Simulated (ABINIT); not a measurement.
# BN (Qingsongite): G0W0 in ABINIT against the exchange cutoff, part 2 of 2

Aim: move the exchange cutoff of a G0W0 run on BN (Qingsongite) over a wide range.

ABINIT 10.8.3; PBE and many-body steps on it, plane waves. Known limits of the many-body steps: not at the basis limit.

So far. Step 2 (Screening, 8×8×8 mesh, 58 bands, screening to 261.2 eV): Local fields lower ε∞ by 8 %.

## Step 5: 14.4 Ha

Level of this step: G0W0 on PBE, plane waves, norm-conserving pseudopotentials (ABINIT).

The self-energy is evaluated for the states that the input lists, and the levels follow from it, in one-shot runs by the linearised quasiparticle equation.

Contents of run.abi:

```
acell 3*1.0 Angstrom
rprim 
  -0.000000000000 1.807500000000 1.807500000000
  1.807500000000 0.000000000000 1.807500000000
  1.807500000000 1.807500000000 -0.000000000000
ntypat 2
znucl 5 7
natom 2
typat 1 2
xred 
  0.000000000000 0.000000000000 0.000000000000
  0.250000000000 0.250000000000 0.250000000000
pp_dirpath "pseudos"
pseudos "B.upf, N.upf"
ecut 36
ngkpt 8 8 8
nshiftk 1
shiftk 0 0 0
kptopt 1
chksymbreak 0
istwfk *1
occopt 1
irdwfk 1
optdriver 4
nband 58
gwcalctyp 0
ecutsigx 14.4
symsigma 1
nkptgw 2
kptgw 
  0.0000000000 0.0000000000 0.0000000000
  0.5000000000 0.5000000000 0.0000000000
bdgw 
  2 7
  3 6
ecuteps 9.6
irdscr 1
ppmodel 1
indata_prefix "in"
outdata_prefix "out"
tmpdata_prefix "tmp"
```

On the command line:

```bash
$ OMP_NUM_THREADS=1 mpirun -n 8 abinit run.abi > log
```

The log of the run:

```text
.Version 10.8.3 of ABINIT. v10.8.2 released Aug 2026.

 Symmetries : space group F-4 3 m (#216); Bravais cF (face-center cubic)
[... echo of the input left out ...]
== DATASET  1 ==================================================================
-   mpi_nproc: 8, omp_nthreads: 1 (-1 if OMP is not activated)

--- !DatasetInfo
iteration_state: {dtset: 1, }
dimensions: {natom: 2, nkpt: 29, mband: 58, nsppol: 1, nspinor: 1, nspden: 1, mpw: 869, }
cutoff_energies: {ecut:  36.0, pawecutdg:  -1.0, }
[...]
Band     E0 <VxcDFT>   SigX SigC(E0)      Z dSigC/dE  Sig(E)    E-E0       E
[...]
5  12.755 -12.570  -7.387  -4.424   0.854  -0.171 -11.922   0.648  13.403
        6  17.562 -12.696  -6.769  -5.013   0.851  -0.175 -11.918   0.778  18.340

== END DATASET(S) ==============================================================
================================================================================

 -outvars: echo values of variables after computation  --------
           etotal      0.0000000000E+00
            nband          58
             nkpt          29
          spgroup         216
 [... the other variables as echoed above ...]

 Calculation completed.
```

Wall time 6.3 s (8 MPI ranks of AMD EPYC 7R43, shared host); peak memory 1.1 GiB.

Numbers from this step:

```
G0W0 gap on the points computed              : 5.909 eV
starting gap on the mesh                     : 4.535 eV
k of the valence top                         : 0, 0, 0
k of the conduction bottom                   : 0.5, 0.5, 0
least direct G0W0 gap on the computed points : 10.85 eV
```

The gap on the mesh goes from 4.53 eV to 5.91 eV, a correction of +1.37 eV.

## Step 6: 25.2 Ha

Changes to run.abi since step 5:

```diff
@@ -26,3 +26,3 @@
 gwcalctyp 0
-ecutsigx 14.4
+ecutsigx 25.2
 symsigma 1
```

The log of the run:

```text
.Version 10.8.3 of ABINIT. v10.8.2 released Aug 2026.

 Symmetries : space group F-4 3 m (#216); Bravais cF (face-center cubic)
[... echo of the input left out ...]
== DATASET  1 ==================================================================
-   mpi_nproc: 8, omp_nthreads: 1 (-1 if OMP is not activated)

--- !DatasetInfo
iteration_state: {dtset: 1, }
dimensions: {natom: 2, nkpt: 29, mband: 58, nsppol: 1, nspinor: 1, nspden: 1, mpw: 869, }
cutoff_energies: {ecut:  36.0, pawecutdg:  -1.0, }
[...]
Band     E0 <VxcDFT>   SigX SigC(E0)      Z dSigC/dE  Sig(E)    E-E0       E
[...]
5  12.755 -12.570  -7.394  -4.424   0.854  -0.171 -11.928   0.642  13.397
        6  17.562 -12.696  -6.778  -5.013   0.851  -0.175 -11.926   0.770  18.332

== END DATASET(S) ==============================================================
================================================================================

 -outvars: echo values of variables after computation  --------
           etotal      0.0000000000E+00
            nband          58
             nkpt          29
          spgroup         216
 [... the other variables as echoed above ...]

 Calculation completed.
```

Run time: 6.2 s. Hardware: 8 MPI ranks; peak memory 0.98 GiB; 46 s of CPU time.

Numbers from this step:

| Quantity | Value |
| --- | --- |
| G0W0 gap on the points computed | 5.983 eV |
| starting gap on the mesh | 4.535 eV |
| k of the valence top | 0, 0, 0 |
| k of the conduction bottom | 0.5, 0.5, 0 |
| least direct G0W0 gap on the computed points | 10.91 eV |

Against the run before, the gap moves by +0.074 eV.

## Step 7: 36 Ha

Changes to run.abi since step 6:

```diff
@@ -26,3 +26,3 @@
 gwcalctyp 0
-ecutsigx 25.2
+ecutsigx 36
 symsigma 1
```

The log of the run:

```text
.Version 10.8.3 of ABINIT. v10.8.2 released Aug 2026.

 Symmetries : space group F-4 3 m (#216); Bravais cF (face-center cubic)
[... echo of the input left out ...]
== DATASET  1 ==================================================================
-   mpi_nproc: 8, omp_nthreads: 1 (-1 if OMP is not activated)

--- !DatasetInfo
iteration_state: {dtset: 1, }
dimensions: {natom: 2, nkpt: 29, mband: 58, nsppol: 1, nspinor: 1, nspden: 1, mpw: 869, }
cutoff_energies: {ecut:  36.0, pawecutdg:  -1.0, }
[...]
Band     E0 <VxcDFT>   SigX SigC(E0)      Z dSigC/dE  Sig(E)    E-E0       E
[...]
5  12.755 -12.570  -7.394  -4.424   0.854  -0.171 -11.928   0.642  13.397
        6  17.562 -12.696  -6.779  -5.013   0.851  -0.175 -11.926   0.770  18.332

== END DATASET(S) ==============================================================
================================================================================

 -outvars: echo values of variables after computation  --------
           etotal      0.0000000000E+00
            nband          58
             nkpt          29
          spgroup         216
 [... the other variables as echoed above ...]

 Calculation completed.
```

It took 6.3 s on 8 MPI ranks; peak memory 1.1 GiB.

Numbers from this step:

```
G0W0 gap on the points computed              : 5.988 eV
starting gap on the mesh                     : 4.535 eV
k of the valence top                         : 0, 0, 0
k of the conduction bottom                   : 0.5, 0.5, 0
least direct G0W0 gap on the computed points : 10.92 eV
```

Against the run before, the gap moves by +0.005 eV.

## Step 8: Side by side

Times are wall times on 8 MPI ranks of AMD EPYC 7R43, shared host, good to a factor of about two. A run's time includes the screening step that it read.

```tsv
run	mesh	bands	screening cutoff (eV)	DFT gap (eV)	gap on the mesh (eV)	direct (eV)	ε∞ used	time
3.6 Ha	8×8×8	58	261.2	4.535	4.757	9.828	4.31	31 s
7.2 Ha	8×8×8	58	261.2	4.535	5.594	10.553	4.31	30 s
14.4 Ha	8×8×8	58	261.2	4.535	5.909	10.849	4.31	32 s
25.2 Ha	8×8×8	58	261.2	4.535	5.983	10.914	4.31	32 s
36 Ha	8×8×8	58	261.2	4.535	5.988	10.919	4.31	32 s
```

## Step 9: Outcome

```
3.6 Ha       : 4.757 eV
7.2 Ha       : 5.594 eV
14.4 Ha      : 5.909 eV
25.2 Ha      : 5.983 eV
36 Ha        : 5.988 eV
known limits : not at the basis limit
```

The setting moved: exchange cutoff. From 3.6 Ha to 36 Ha the gap moves by +1.23 eV. It holds to 0.03 eV from 25.2 Ha on. Bands and screening cutoff are coupled, so a series along one setting does not show full convergence. Below the screening cutoff the correlation part is cut too. Bands and cutoff are finite, so the gap is not at the basis limit. The miss can reach some tenths of an eV and take either sign; the mesh is an error of its own. In the G0W0 runs levels were corrected at 2 k points alone, so a gap called «on the mesh» is the least over those, and an edge elsewhere would be missed.

[Paths, hosts, dates, memory and timing lines, banners, echoed tables and standing remarks are left out of the program output.]

[Logs are printed without paths, hosts, clocks, repeated set-up lines and the standing remarks that a program may print on its own settings, such as how far it seeks lower states.]

[Runs of the session that timed out or met a known fault of the program may be left out.]

[Hosts, paths, dates, database ids (printed as entryN), source tags and the programs' standing remarks are cut or masked in the printed files.]

[G0W0 gaps are taken among the corrected bands and points alone; a level outside them can change the order at an edge.]

[Where the unnamed code stands beside ABINIT at settings called matched, ABINIT's density can come from a denser mesh and the files from another edition; pairs whose starting gaps differed by over 0.03 eV were left out, so agreement reads better than it is.]
